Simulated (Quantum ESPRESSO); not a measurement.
Consider CdS (Fm-3m).

```xyz
2
Lattice="0.0000 2.7532 2.7532 2.7532 0.0000 2.7532 2.7532 2.7532 0.0000" Properties=species:S:1:pos:R:3 pbc="T T T"
Cd    0.0000    0.0000    0.0000
S     2.7532    2.7532    2.7532
```

Absorber: atom 2, with 6 Cd at 2.75 Å (octahedral, site symmetry m-3m). Method: Quantum ESPRESSO XSpectra, LDA, excited-electron core hole (neutral cell), 8-atom cell with 5.5 Å between holes, 6×6×6 k points, dipole transitions, Lorentzian half width 0.3 eV up to 4 eV, rising linearly to 2.5 eV at 25 eV.

Q: What does the S L₃ edge look like?

Main maxima up to 24 eV above the zero (height): 0.5 eV (0.91), 2.0 eV (1.76), 2.5 eV (1.35), 3.5 eV (0.74) and 5.8 eV (0.96). At an L edge the dipole rule allows s and d final states: the first features are the absorber's empty s states, and d weight takes over some eV higher. The total-energy difference is 162.14 eV. Two terms are added: -0.99 eV, since the hole is spin-paired here and a spin-polarised one costs that much less in the free atom (computed apart); −0.39 eV, a third of the tabulated L₂–L₃ splitting, since the scalar-relativistic hole is their mean. The photon energy is then 160.76 eV. The functional leaves an error of a few eV in such absolute values.

The S L₃ spectrum (energy from the energy zero of the input (xe0, at the border of filled and empty states); intensity scaled to a mean of 1 over the first 20 eV; the points at xe0, where the cut of filled states can leave a spike, are interpolated):

```tsv
E (eV)	intensity
-2.0	0.05
-1.5	0.06
-1.0	0.09
-0.5	0.16
0.0	0.46
0.5	0.90
1.0	0.91
1.5	1.52
2.0	1.75
2.5	1.34
3.0	0.71
3.5	0.74
4.0	0.53
4.5	0.75
5.0	0.81
5.5	0.93
6.0	0.91
6.5	0.72
7.0	0.59
7.5	0.57
8.0	0.61
8.5	0.67
9.0	0.74
9.5	0.81
10.0	0.85
10.5	0.86
11.0	0.87
11.5	0.88
12.0	0.92
12.5	0.98
13.0	1.04
13.5	1.10
14.0	1.15
14.5	1.20
15.0	1.23
15.5	1.23
16.0	1.24
16.5	1.26
17.0	1.29
17.5	1.32
18.0	1.34
18.5	1.34
19.0	1.35
19.5	1.34
20.0	1.33
20.5	1.32
21.0	1.32
21.5	1.33
22.0	1.35
22.5	1.38
23.0	1.40
23.5	1.42
24.0	1.45
24.5	1.48
25.0	1.51
25.5	1.55
26.0	1.58
26.5	1.60
27.0	1.61
27.5	1.62
28.0	1.62
28.5	1.61
29.0	1.60
29.5	1.58
30.0	1.56
30.5	1.54
31.0	1.52
31.5	1.50
32.0	1.48
```

Only the L₃ part is meant: spin–orbit coupling of the core level isn't computed and the L₂ copy isn't added. The holes are only 5.5 Å apart, so the shape is probably not converged with cell size; no larger cell was run here. Lifetime broadening is put in by hand, and intensities beyond about 20 eV depend on it and on the partial waves. The structure is a computed Materials Project entry and may be a hypothetical form.

Run times and hardware (LDA, CdS, cutoff 43 Ry), on shared hosts:

| program | run | atoms | k-mesh | core hole | hardware | wall time |
| --- | --- | --- | --- | --- | --- | --- |
| Quantum ESPRESSO's pw.x | SCF | 2 | 8×8×8 | – | 4 MPI ranks of Intel Xeon 6975P-C (Granite Rapids) | 5.6 s |
| Quantum ESPRESSO's pw.x | SCF | 8 | 5×5×5 | XCH | 4 MPI ranks of Intel Xeon 6975P-C (Granite Rapids) | 29 s |
| Quantum ESPRESSO's xspectra.x | a stored spectrum broadened anew | 8 | 6×6×6 | XCH | 1 thread of Intel Xeon 6975P-C (Granite Rapids) | 6.7 s |

Each time is that of one step. Some steps read the files of earlier runs, which need not all be listed here.

[Banner, clock and machine lines of the logs are left out without a mark of their own.]

[Logs are printed without paths, hosts, clocks, repeated set-up lines and the standing remarks that a program may print on its own settings, such as how far it seeks lower states.]

[Hosts, paths, dates, database ids (printed as entryN), source tags and the programs' standing remarks are cut or masked in the printed files.]

[Lists of maxima count a maximum above −3 eV only where it reaches 4 % of the highest in the window and stands out from its surroundings by 2 % of it (1.5 % where it reaches 55 %); shoulders and weaker maxima are passed over, and of the rest the first, up to two pre-edge ones and the few strongest are named.]

[This study's Quantum ESPRESSO runs used version 7.5.]
